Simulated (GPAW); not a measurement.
**As K-edge XANES of GaAs (F-43m)**

Aim: the dependence of the As K near-edge features of GaAs (F-43m) on volume.

Program: GPAW 26.7.0. Level of theory: X-ray absorption from dipole matrix elements to empty bands, plane-wave PAW LDA. Results are calculated unless marked as measured.

This is a report of a sequence of runs, with most program output left out.

### Step 1. The starting structure

Symmetry: F-43m, No. 216, cubic system. The conventional cell has a = 5.654 Å, b = 5.654 Å, c = 5.654 Å, α = 90.00°, β = 90.00°, γ = 90.00°. As has 4 Ga at 2.45 Å nearest. Nearest to Ga lie 4 As at 2.45 Å. Farther neighbours are not listed.

Structure file:

```
As Ga
1.0
     0.00000    2.82685    2.82685
     2.82685    0.00000    2.82685
     2.82685    2.82685    0.00000
As Ga
1 1
Direct
  0.75000 0.75000 0.75000
  0.00000 0.00000 0.00000
```

### Step 2. The field without a hole

The ground state comes first: it tells whether the system has a gap, which decides how the excited electron is treated.

The input, scf.py:

```python
import numpy as np
from ase import Atoms
from ase.parallel import parprint, paropen
from gpaw import GPAW, PW, FermiDirac, Mixer, MixerDif, setup_paths
from gpaw.test import gen
setup_paths.insert(0, '.')
gen('As', name='nch1s', xcname='LDA', corehole=(1, 0, 0), write_xml=True)
from gpaw.mpi import world
world.barrier()

atoms = Atoms('AsGa',
    cell=[[0, 2.82685, 2.82685],
     [2.82685, 0, 2.82685],
     [2.82685, 2.82685, 0]],
    scaled_positions=[[0.75, 0.75, 0.75],
     [0, 0, 0]],
    pbc=True)
atoms.calc = calc = GPAW(legacy_gpaw=True, mode=PW(430, force_complex_dtype=True), xc='LDA', setups={0: 'nch1s'},
    kpts={'size': (8, 8, 8), 'gamma': True}, occupations=FermiDirac(0.05),
    charge=0, mixer=Mixer(0.1, 5, 50), maxiter=150,
    convergence={'density': 0.0001, 'eigenstates': 1e-6}, txt='scf.txt')
energy = atoms.get_potential_energy() + calc.get_reference_energy()
ef = calc.get_fermi_level()
out = dict(energy=energy, fermi=ef, forces=atoms.get_forces().tolist())
parprint(f'all-electron energy {energy:.4f} eV, Fermi level {ef:.4f} eV')
ev = np.array([[calc.get_eigenvalues(k, s) for k in range(len(calc.get_ibz_k_points()))] for s in range(calc.get_number_of_spins())])
out['homo'], out['lumo'], out['counts'] = ev[ev < ef].max(), ev[ev > ef].min(), sorted(set((ev < ef).sum((0, 2)).tolist()))
out['filled'] = (ev[:, 0] < ef).sum(1).tolist()
import json
with paropen('out.json', 'w') as f:
    json.dump(out, f)
```

Run with:

```
$ OMP_NUM_THREADS=1 mpirun -n 4 gpaw python scf.py
```

Run time: 4.2 s. Hardware: 4 MPI ranks of Arm Neoverse V1, shared host; peak memory 0.16 GiB.

The mesh shows a gap of 0.36 eV, so the hole is first treated in a charged cell, without the excited electron.

### Step 3. Reference energy of the supercell

The photon energy needs a difference of total energies, so the cell and mesh of the coming hole run are first run without a hole.

Edit scf.py of step 2 so:

```diff
@@ -10,11 +10,17 @@
 
-atoms = Atoms('AsGa',
-    cell=[[0, 2.82685, 2.82685],
-     [2.82685, 0, 2.82685],
-     [2.82685, 2.82685, 0]],
+atoms = Atoms('As4Ga4',
+    cell=[[0, 0, 5.6537],
+     [5.6537, 0, 0],
+     [0, 5.6537, 0]],
     scaled_positions=[[0.75, 0.75, 0.75],
-     [0, 0, 0]],
+     [0.75, 0.25, 0.25],
+     [0.25, 0.25, 0.75],
+     [0.25, 0.75, 0.25],
+     [0, 0, 0],
+     [0, 0.5, 0.5],
+     [0.5, 0.5, 0],
+     [0.5, 0, 0.5]],
     pbc=True)
 atoms.calc = calc = GPAW(legacy_gpaw=True, mode=PW(430, force_complex_dtype=True), xc='LDA', setups={0: 'nch1s'},
-    kpts={'size': (8, 8, 8), 'gamma': True}, occupations=FermiDirac(0.05),
+    kpts={'size': (3, 3, 3), 'gamma': True}, occupations=FermiDirac(0.02),
     charge=0, mixer=Mixer(0.1, 5, 50), maxiter=150,
```

The job ended after 6.3 s (4 MPI ranks; peak memory 0.19 GiB).

Reference energy: -456950.180 eV with the cores included.

### Step 4. Spectrum with FCH, As atom 1

The holes are 5.7 Å apart. In GPAW the data set carries the hole's charge, so charge=0 means a charged cell and charge=-1 a neutral one. The excited electron is left out and a uniform background balances the charge. After the field has converged, empty bands are computed with the density fixed and the dipole matrix elements are summed.

The absorber has 4 Ga at 2.45 Å (tetrahedral, site symmetry -43m).

The input, xas.py:

```python
import numpy as np
from ase import Atoms
from ase.parallel import parprint, paropen
from gpaw import GPAW, PW, FermiDirac, Mixer, MixerDif, setup_paths
from gpaw.test import gen
setup_paths.insert(0, '.')
gen('As', name='fch1s', xcname='LDA', corehole=(1, 0, 1), write_xml=True)
from gpaw.mpi import world
world.barrier()

atoms = Atoms('As4Ga4',
    cell=[[0, 0, 5.6537],
     [5.6537, 0, 0],
     [0, 5.6537, 0]],
    scaled_positions=[[0.75, 0.75, 0.75],
     [0.75, 0.25, 0.25],
     [0.25, 0.25, 0.75],
     [0.25, 0.75, 0.25],
     [0, 0, 0],
     [0, 0.5, 0.5],
     [0.5, 0.5, 0],
     [0.5, 0, 0.5]],
    pbc=True)
atoms.calc = calc = GPAW(legacy_gpaw=True, mode=PW(430, force_complex_dtype=True), xc='LDA', setups={0: 'fch1s'},
    kpts={'size': (3, 3, 3), 'gamma': True}, occupations=FermiDirac(0.02),
    charge=0, mixer=Mixer(0.1, 5, 50), maxiter=150,
    convergence={'density': 0.0001, 'eigenstates': 1e-6}, txt='scf.txt')
energy = atoms.get_potential_energy() + calc.get_reference_energy()
ef = calc.get_fermi_level()
out = dict(energy=energy, fermi=ef, forces=atoms.get_forces().tolist())
parprint(f'all-electron energy {energy:.4f} eV, Fermi level {ef:.4f} eV')
ev = np.array([[calc.get_eigenvalues(k, s) for k in range(len(calc.get_ibz_k_points()))] for s in range(calc.get_number_of_spins())])
out['homo'], out['lumo'], out['counts'] = ev[ev < ef].max(), ev[ev > ef].min(), sorted(set((ev < ef).sum((0, 2)).tolist()))
out['filled'] = (ev[:, 0] < ef).sum(1).tolist()

from ase.units import Ha
from gpaw.xas import dipole_matrix_elements
nb = int(calc.get_number_of_electrons() / 2) + 110
top, nb = nb, nb + 8 + nb // 12
nscf = calc.fixed_density(kpts={'size': (4, 4, 4), 'gamma': True}, nbands=nb,
    convergence={'bands': top, 'eigenstates': 5e-3}, maxiter=60, txt='nscf.txt')
cell = atoms.cell.array
ops = [cell.T @ U.T @ np.linalg.inv(cell.T) for U in nscf.wfs.kd.symmetry.op_scc]
filled = [16]  # bands filled in the ground state, by spin
E = np.arange(-6, 34, 0.1)
fwhm = np.interp(E, [4, 25], [2.14, 3.5])
Y, X, zero, highest = 0, 0, 1e9, 1e9
for spin in range(nscf.get_number_of_spins()):
    wfs = nscf.wfs
    mine = wfs.bd.get_slice()  # this rank's bands
    A = dipole_matrix_elements(wfs.setups[0])
    eps = np.zeros((wfs.kd.nibzkpts, nb))
    d = np.zeros((3, A.shape[1], wfs.kd.nibzkpts, nb), complex)
    for kpt in wfs.kpt_u:
        if kpt.s == spin and 0 in kpt.P_ani:
            eps[kpt.k, mine] = kpt.eps_n * Ha
            d[:, :, kpt.k, mine] = (kpt.weight * wfs.nspins / 2) ** 0.5 * np.inner(A, kpt.P_ani[0])
    world.sum(eps)
    world.sum(d)
    T = np.einsum('amkn,bmkn->abkn', d, d.conj()).real
    T = sum(np.einsum('ai,ijkn,bj->abkn', R, T, R) for R in ops) / len(ops)
    empty = np.ones_like(eps, bool) & (np.arange(nb) >= filled[spin])
    zero, highest = min(zero, eps[empty].min()), min(highest, eps[:, top - 1].min())
    lines = [(eps, T, empty)] if spin == 0 else lines + [(eps, T, empty)]
for eps, T, empty in lines:
    f = np.einsum('aakn->akn', T).reshape(3, -1)
    x = eps.ravel() - zero
    w = np.interp(x, E, fwhm) / 2.35482
    g = np.exp(-0.5 * ((E[:, None] - x) / w) ** 2) / (w * (2 * np.pi) ** 0.5)
    Y = Y + (f * empty.ravel()) @ g.T
    X = X + (f * ~empty.ravel()) @ g.T
out.update(E=E.round(2).tolist(), xas=Y.tolist(), xes=X.tolist(), zero=zero, valid=highest - zero, nk=len(eps), nb=nb)
for i in range(0, len(E), 10):
    parprint(f'{E[i]:7.2f}', *(f'{v:10.3e}' for v in Y[:, i]))
import json
with paropen('out.json', 'w') as f:
    json.dump(out, f)
```

Run with:

```
$ OMP_NUM_THREADS=1 mpirun -n 4 gpaw python xas.py
```

The job ended after 36 s (4 MPI ranks; peak memory 0.27 GiB; 2.4 min of CPU time).

The As K spectrum, As atom 1, full core hole (charged cell) (energy from the lowest empty level; intensity scaled to a mean of 1 over the first 20 eV):

```
E (eV)  intensity
  -2.0       0.00
  -1.0       0.01
   0.0       0.14
   1.0       0.61
   2.0       1.16
   3.0       1.25
   4.0       1.37
   5.0       1.53
   6.0       1.32
   7.0       1.26
   8.0       1.34
   9.0       1.18
  10.0       1.01
  11.0       0.86
  12.0       0.80
  13.0       0.83
  14.0       0.83
  15.0       0.75
  16.0       0.71
  17.0       0.78
  18.0       0.87
  19.0       0.89
  20.0       0.87
  21.0       0.89
  22.0       0.90
  23.0       0.87
  24.0       0.88
  25.0       0.98
  26.0       1.04
  27.0       0.96
  28.0       0.77
  29.0       0.58
```

Main maxima below 29 eV (height): 4.8 eV (1.53), 7.8 eV (1.34), 13.4 eV (0.85), 18.8 eV (0.90), 21.8 eV (0.90) and 26.0 eV (1.04). A K edge sees empty p states on the absorber.

The energy difference (zero at 11880 eV) isn't read as a photon energy: for so heavy an absorber the terms left out (the hole's spin, the functional's error) amount to tens of eV or more.

### Step 5. Reference energy of the supercell

The cell changes for the next run, so it gets a reference energy of its own.

The cell differs from the one that the last finished run ended in (a 5.654 → 5.538 Å, b 5.654 → 5.538 Å, c 5.654 → 5.538 Å).

Edit scf.py of step 3 so:

```diff
@@ -11,5 +11,5 @@
 atoms = Atoms('As4Ga4',
-    cell=[[0, 0, 5.6537],
-     [5.6537, 0, 0],
-     [0, 5.6537, 0]],
+    cell=[[0, 0, 5.53828598],
+     [5.53828598, 0, 0],
+     [0, 5.53828598, 0]],
     scaled_positions=[[0.75, 0.75, 0.75],
```

Run with:

```
$ OMP_NUM_THREADS=1 mpirun -n 4 gpaw python scf.py
```

Run time: 6.7 s. Hardware: 4 MPI ranks; peak memory 0.18 GiB.

Reference energy: -456950.076 eV with the cores included.

### Step 6. Spectrum with FCH, As atom 1

Shorter bonds are expected to push antibonding states and scattering resonances up, and longer ones down; the cell is scaled to test that.

Changed against the first core-hole run: volume scale from 1 to 0.94.

Edit xas.py of step 4 so:

```diff
@@ -11,5 +11,5 @@
 atoms = Atoms('As4Ga4',
-    cell=[[0, 0, 5.6537],
-     [5.6537, 0, 0],
-     [0, 5.6537, 0]],
+    cell=[[0, 0, 5.53828598],
+     [5.53828598, 0, 0],
+     [0, 5.53828598, 0]],
     scaled_positions=[[0.75, 0.75, 0.75],
@@ -37,3 +37,3 @@
 from gpaw.xas import dipole_matrix_elements
-nb = int(calc.get_number_of_electrons() / 2) + 110
+nb = int(calc.get_number_of_electrons() / 2) + 104
 top, nb = nb, nb + 8 + nb // 12
```

Run with:

```
$ OMP_NUM_THREADS=1 mpirun -n 4 gpaw python xas.py
```

Elapsed: 34 s, on 4 MPI ranks; peak memory 0.26 GiB; 2.3 min of CPU time.

| E (eV) | first run | this run |
| --- | --- | --- |
| -2.0 | 0.00 | 0.00 |
| -1.0 | 0.01 | 0.02 |
| 0.0 | 0.14 | 0.19 |
| 1.0 | 0.61 | 0.71 |
| 2.0 | 1.16 | 1.15 |
| 3.0 | 1.25 | 1.21 |
| 4.0 | 1.37 | 1.42 |
| 5.0 | 1.53 | 1.49 |
| 6.0 | 1.32 | 1.22 |
| 7.0 | 1.26 | 1.24 |
| 8.0 | 1.34 | 1.33 |
| 9.0 | 1.18 | 1.16 |
| 10.0 | 1.01 | 1.02 |
| 11.0 | 0.86 | 0.88 |
| 12.0 | 0.80 | 0.79 |
| 13.0 | 0.83 | 0.84 |
| 14.0 | 0.83 | 0.86 |
| 15.0 | 0.75 | 0.79 |
| 16.0 | 0.71 | 0.72 |
| 17.0 | 0.78 | 0.76 |
| 18.0 | 0.87 | 0.85 |
| 19.0 | 0.89 | 0.89 |
| 20.0 | 0.87 | 0.87 |
| 21.0 | 0.89 | 0.87 |
| 22.0 | 0.90 | 0.89 |
| 23.0 | 0.87 | 0.86 |
| 24.0 | 0.88 | 0.84 |
| 25.0 | 0.98 | 0.92 |
| 26.0 | 1.04 | 1.05 |
| 27.0 | 0.96 | 1.06 |
| 28.0 | 0.77 | 0.90 |
| 29.0 | 0.58 | 0.69 |

The scaled spectrum changes by 5 % r.m.s. The highest intensity below 24 eV goes from 4.8 eV (1.53) to 4.6 eV (1.53).

The photon energy of the zero moves by +0.45 eV.

### Step 7. Supercell without a hole, the energy reference

The cell differs from the one that the last finished run ended in (a 5.538 → 5.597 Å, b 5.538 → 5.597 Å, c 5.538 → 5.597 Å).

Edit scf.py of step 5 so:

```diff
@@ -11,5 +11,5 @@
 atoms = Atoms('As4Ga4',
-    cell=[[0, 0, 5.53828598],
-     [5.53828598, 0, 0],
-     [0, 5.53828598, 0]],
+    cell=[[0, 0, 5.59658801],
+     [5.59658801, 0, 0],
+     [0, 5.59658801, 0]],
     scaled_positions=[[0.75, 0.75, 0.75],
```

Run with:

```
$ OMP_NUM_THREADS=1 mpirun -n 4 gpaw python scf.py
```

It took 6.4 s on 4 MPI ranks; peak memory 0.18 GiB.

Reference energy: -456950.172 eV with the cores included.

### Step 8. Spectrum with FCH, As atom 1

Changed against the first core-hole run: volume scale from 1 to 0.97.

Edit xas.py of step 6 so:

```diff
@@ -11,5 +11,5 @@
 atoms = Atoms('As4Ga4',
-    cell=[[0, 0, 5.53828598],
-     [5.53828598, 0, 0],
-     [0, 5.53828598, 0]],
+    cell=[[0, 0, 5.59658801],
+     [5.59658801, 0, 0],
+     [0, 5.59658801, 0]],
     scaled_positions=[[0.75, 0.75, 0.75],
@@ -37,3 +37,3 @@
 from gpaw.xas import dipole_matrix_elements
-nb = int(calc.get_number_of_electrons() / 2) + 104
+nb = int(calc.get_number_of_electrons() / 2) + 107
 top, nb = nb, nb + 8 + nb // 12
```

Run with:

```
$ OMP_NUM_THREADS=1 mpirun -n 4 gpaw python xas.py
```

It took 37 s on 4 MPI ranks; peak memory 0.26 GiB; 2.5 min of CPU time.

```csv
E (eV),first run,this run
-2.0,0.00,0.00
-1.0,0.01,0.02
0.0,0.14,0.16
1.0,0.61,0.66
2.0,1.16,1.16
3.0,1.25,1.23
4.0,1.37,1.40
5.0,1.53,1.51
6.0,1.32,1.27
7.0,1.26,1.25
8.0,1.34,1.34
9.0,1.18,1.17
10.0,1.01,1.01
11.0,0.86,0.87
12.0,0.80,0.79
13.0,0.83,0.84
14.0,0.83,0.85
15.0,0.75,0.77
16.0,0.71,0.72
17.0,0.78,0.77
18.0,0.87,0.86
19.0,0.89,0.89
20.0,0.87,0.87
21.0,0.89,0.88
22.0,0.90,0.89
23.0,0.87,0.86
24.0,0.88,0.86
25.0,0.98,0.95
26.0,1.04,1.05
27.0,0.96,1.01
28.0,0.77,0.83
29.0,0.58,0.62
```

The scaled spectrum changes by 2 % r.m.s. The highest intensity below 24 eV stays at 4.8 eV.

The photon energy of the zero moves by +0.23 eV.

### Step 9. Reference energy of the supercell

The cell differs from the one that the last finished run ended in (a 5.597 → 5.710 Å, b 5.597 → 5.710 Å, c 5.597 → 5.710 Å).

Edit scf.py of step 7 so:

```diff
@@ -11,5 +11,5 @@
 atoms = Atoms('As4Ga4',
-    cell=[[0, 0, 5.59658801],
-     [5.59658801, 0, 0],
-     [0, 5.59658801, 0]],
+    cell=[[0, 0, 5.70968087],
+     [5.70968087, 0, 0],
+     [0, 5.70968087, 0]],
     scaled_positions=[[0.75, 0.75, 0.75],
```

Run with:

```
$ OMP_NUM_THREADS=1 mpirun -n 4 gpaw python scf.py
```

Elapsed: 7.1 s, on 4 MPI ranks; peak memory 0.19 GiB.

Reference energy: -456950.114 eV with the cores included.

### Step 10. Spectrum with FCH, As atom 1

Changed against the first core-hole run: volume scale from 1 to 1.03.

Edit xas.py of step 8 so:

```diff
@@ -11,5 +11,5 @@
 atoms = Atoms('As4Ga4',
-    cell=[[0, 0, 5.59658801],
-     [5.59658801, 0, 0],
-     [0, 5.59658801, 0]],
+    cell=[[0, 0, 5.70968087],
+     [5.70968087, 0, 0],
+     [0, 5.70968087, 0]],
     scaled_positions=[[0.75, 0.75, 0.75],
@@ -37,3 +37,3 @@
 from gpaw.xas import dipole_matrix_elements
-nb = int(calc.get_number_of_electrons() / 2) + 107
+nb = int(calc.get_number_of_electrons() / 2) + 114
 top, nb = nb, nb + 8 + nb // 12
```

Run with:

```
$ OMP_NUM_THREADS=1 mpirun -n 4 gpaw python xas.py
```

Wall time 40 s (4 MPI ranks); peak memory 0.27 GiB.

```csv
E (eV),first run,this run
-2.0,0.00,0.00
-1.0,0.01,0.01
0.0,0.14,0.12
1.0,0.61,0.55
2.0,1.16,1.15
3.0,1.25,1.28
4.0,1.37,1.35
5.0,1.53,1.53
6.0,1.32,1.37
7.0,1.26,1.28
8.0,1.34,1.34
9.0,1.18,1.19
10.0,1.01,1.01
11.0,0.86,0.86
12.0,0.80,0.80
13.0,0.83,0.83
14.0,0.83,0.82
15.0,0.75,0.73
16.0,0.71,0.72
17.0,0.78,0.79
18.0,0.87,0.88
19.0,0.89,0.89
20.0,0.87,0.88
21.0,0.89,0.90
22.0,0.90,0.91
23.0,0.87,0.88
24.0,0.88,0.90
25.0,0.98,0.99
26.0,1.04,1.02
27.0,0.96,0.91
28.0,0.77,0.71
29.0,0.58,0.54
```

Against the first run the r.m.s. difference is 2 %. The highest intensity below 24 eV goes from 4.8 eV (1.53) to 5.0 eV (1.53).

The photon energy of the zero moves by -0.22 eV.

### Step 11. Reference energy of the supercell

The cell differs from the one that the last finished run ended in (a 5.710 → 5.765 Å, b 5.710 → 5.765 Å, c 5.710 → 5.765 Å).

Edit scf.py of step 9 so:

```diff
@@ -11,5 +11,5 @@
 atoms = Atoms('As4Ga4',
-    cell=[[0, 0, 5.70968087],
-     [5.70968087, 0, 0],
-     [0, 5.70968087, 0]],
+    cell=[[0, 0, 5.76458501],
+     [5.76458501, 0, 0],
+     [0, 5.76458501, 0]],
     scaled_positions=[[0.75, 0.75, 0.75],
```

Run with:

```
$ OMP_NUM_THREADS=1 mpirun -n 4 gpaw python scf.py
```

It took 6.9 s on 4 MPI ranks; peak memory 0.19 GiB.

Reference energy: -456949.993 eV with the cores included.

### Step 12. Spectrum with FCH, As atom 1

Changed against the first core-hole run: volume scale from 1 to 1.06.

Edit xas.py of step 10 so:

```diff
@@ -11,5 +11,5 @@
 atoms = Atoms('As4Ga4',
-    cell=[[0, 0, 5.70968087],
-     [5.70968087, 0, 0],
-     [0, 5.70968087, 0]],
+    cell=[[0, 0, 5.76458501],
+     [5.76458501, 0, 0],
+     [0, 5.76458501, 0]],
     scaled_positions=[[0.75, 0.75, 0.75],
@@ -37,3 +37,3 @@
 from gpaw.xas import dipole_matrix_elements
-nb = int(calc.get_number_of_electrons() / 2) + 114
+nb = int(calc.get_number_of_electrons() / 2) + 117
 top, nb = nb, nb + 8 + nb // 12
```

Run with:

```
$ OMP_NUM_THREADS=1 mpirun -n 4 gpaw python xas.py
```

The job ended after 41 s (4 MPI ranks; peak memory 0.27 GiB; 2.7 min of CPU time).

```csv
E (eV),first run,this run
-2.0,0.00,0.00
-1.0,0.01,0.02
0.0,0.14,0.14
1.0,0.61,0.61
2.0,1.16,1.20
3.0,1.25,1.29
4.0,1.37,1.35
5.0,1.53,1.53
6.0,1.32,1.37
7.0,1.26,1.30
8.0,1.34,1.33
9.0,1.18,1.16
10.0,1.01,0.98
11.0,0.86,0.83
12.0,0.80,0.80
13.0,0.83,0.82
14.0,0.83,0.78
15.0,0.75,0.71
16.0,0.71,0.72
17.0,0.78,0.82
18.0,0.87,0.89
19.0,0.89,0.89
20.0,0.87,0.88
21.0,0.89,0.91
22.0,0.90,0.90
23.0,0.87,0.88
24.0,0.88,0.93
25.0,0.98,1.00
26.0,1.04,0.97
27.0,0.96,0.82
28.0,0.77,0.63
29.0,0.58,0.49
```

Against the first run the r.m.s. difference is 5 %. The highest intensity below 24 eV goes from 4.8 eV (1.53) to 5.0 eV (1.53).

The photon energy of the zero moves by -0.26 eV.

### Step 13. The volumes side by side

| volume | nearest distance (Å) | shift of the zero (eV) | maximum 1 (eV above own zero) | maximum 2 (eV above own zero) | maximum 3 (eV above own zero) |
| --- | --- | --- | --- | --- | --- |
| 0.94 | 2.398 | +0.45 | 4.6 | 7.8 | 26.6 |
| 0.97 | 2.423 | +0.23 | 4.8 | 7.8 | 26.2 |
| 1 | 2.448 | +0.00 | 4.8 | 7.8 | 26.0 |
| 1.03 | 2.472 | -0.22 | 5.0 | 7.8 | 25.8 |
| 1.06 | 2.496 | -0.26 | 5.0 | 7.8 | 25.4 |

The curves, each shifted by its zero's change so that they share one photon-energy axis, counted from the zero at V × 1:

```csv
E (eV),V × 0.94,V × 0.97,V × 1,V × 1.03,V × 1.06
-2.0,0.00,0.00,0.00,0.00,0.00
-1.0,0.01,0.01,0.01,0.02,0.03
0.0,0.08,0.11,0.14,0.18,0.22
1.0,0.44,0.52,0.61,0.70,0.78
2.0,1.01,1.09,1.16,1.22,1.27
3.0,1.20,1.23,1.25,1.27,1.28
4.0,1.30,1.34,1.37,1.40,1.42
5.0,1.52,1.53,1.53,1.52,1.51
6.0,1.34,1.32,1.32,1.32,1.32
7.0,1.19,1.22,1.26,1.30,1.32
8.0,1.33,1.34,1.34,1.33,1.30
9.0,1.25,1.22,1.18,1.15,1.11
10.0,1.07,1.04,1.01,0.98,0.93
11.0,0.94,0.90,0.86,0.84,0.81
12.0,0.82,0.80,0.80,0.80,0.80
13.0,0.81,0.82,0.83,0.84,0.82
14.0,0.86,0.86,0.83,0.80,0.76
15.0,0.83,0.79,0.75,0.72,0.70
16.0,0.74,0.72,0.71,0.73,0.75
17.0,0.73,0.75,0.78,0.82,0.85
18.0,0.81,0.84,0.87,0.89,0.90
19.0,0.88,0.89,0.89,0.89,0.88
20.0,0.88,0.87,0.87,0.88,0.88
21.0,0.86,0.87,0.89,0.90,0.91
22.0,0.88,0.89,0.90,0.90,0.90
23.0,0.88,0.87,0.87,0.88,0.89
24.0,0.84,0.85,0.88,0.92,0.95
25.0,0.87,0.93,0.98,1.01,1.00
26.0,1.00,1.04,1.04,1.01,0.94
27.0,1.08,1.04,0.96,0.87,0.77
28.0,0.99,0.88,0.77,0.67,0.59
29.0,0.78,0.67,0.58,0.51,0.47
```

### Step 14. Outcome

```json
{"absorber and edge": "As K, atom 1 of the ground-state input (counted from 1)", "surroundings": "4 Ga at 2.45 Å (tetrahedral, site symmetry -43m)", "highest intensity below 24 eV": "4.8 eV above the zero, height 1.53"}
```

What this shows: From V × 0.94 to V × 1.06 the nearest distance grows by 0.098 Å and the zero moves by -0.71 eV. Above their own zero, the maxima move from 4.6 to 5.0 eV, from 7.8 to 7.8 eV and from 26.6 to 25.4 eV. The one highest in energy moves most, in the direction that the rule ΔE·R² ≈ constant for scattering resonances gives. The As K edge of atom 1, with 4 Ga at 2.45 Å (tetrahedral, site symmetry -43m), has its highest intensity of the first 24 eV at 4.8 eV above the zero, 1.5 times the mean level of the first 20 eV (Gaussian full width 2.14 eV up to 4 eV, rising linearly to 3.5 eV at 25 eV). The script folds with a Gaussian, whereas the core hole's own line is a Lorentzian, so the onset is too steep and the first peak too high. The holes are only 5.7 Å apart, so the shape is probably not converged with cell size; no larger cell was run here. Lifetime broadening is put in by hand, and intensities beyond about 20 eV depend on it and on the partial waves. The structure is a published determination, not relaxed.

[Logs are printed without paths, hosts, clocks, repeated set-up lines and the standing remarks that a program may print on its own settings, such as how far it seeks lower states.]

[Hosts, paths, dates, database ids (printed as entryN), source tags and the programs' standing remarks are cut or masked in the printed files.]

[Lists of maxima count a maximum above −3 eV only where it reaches 4 % of the highest in the window and stands out from its surroundings by 2 % of it (1.5 % where it reaches 55 %); shoulders and weaker maxima are passed over, and of the rest the first, up to two pre-edge ones and the few strongest are named.]
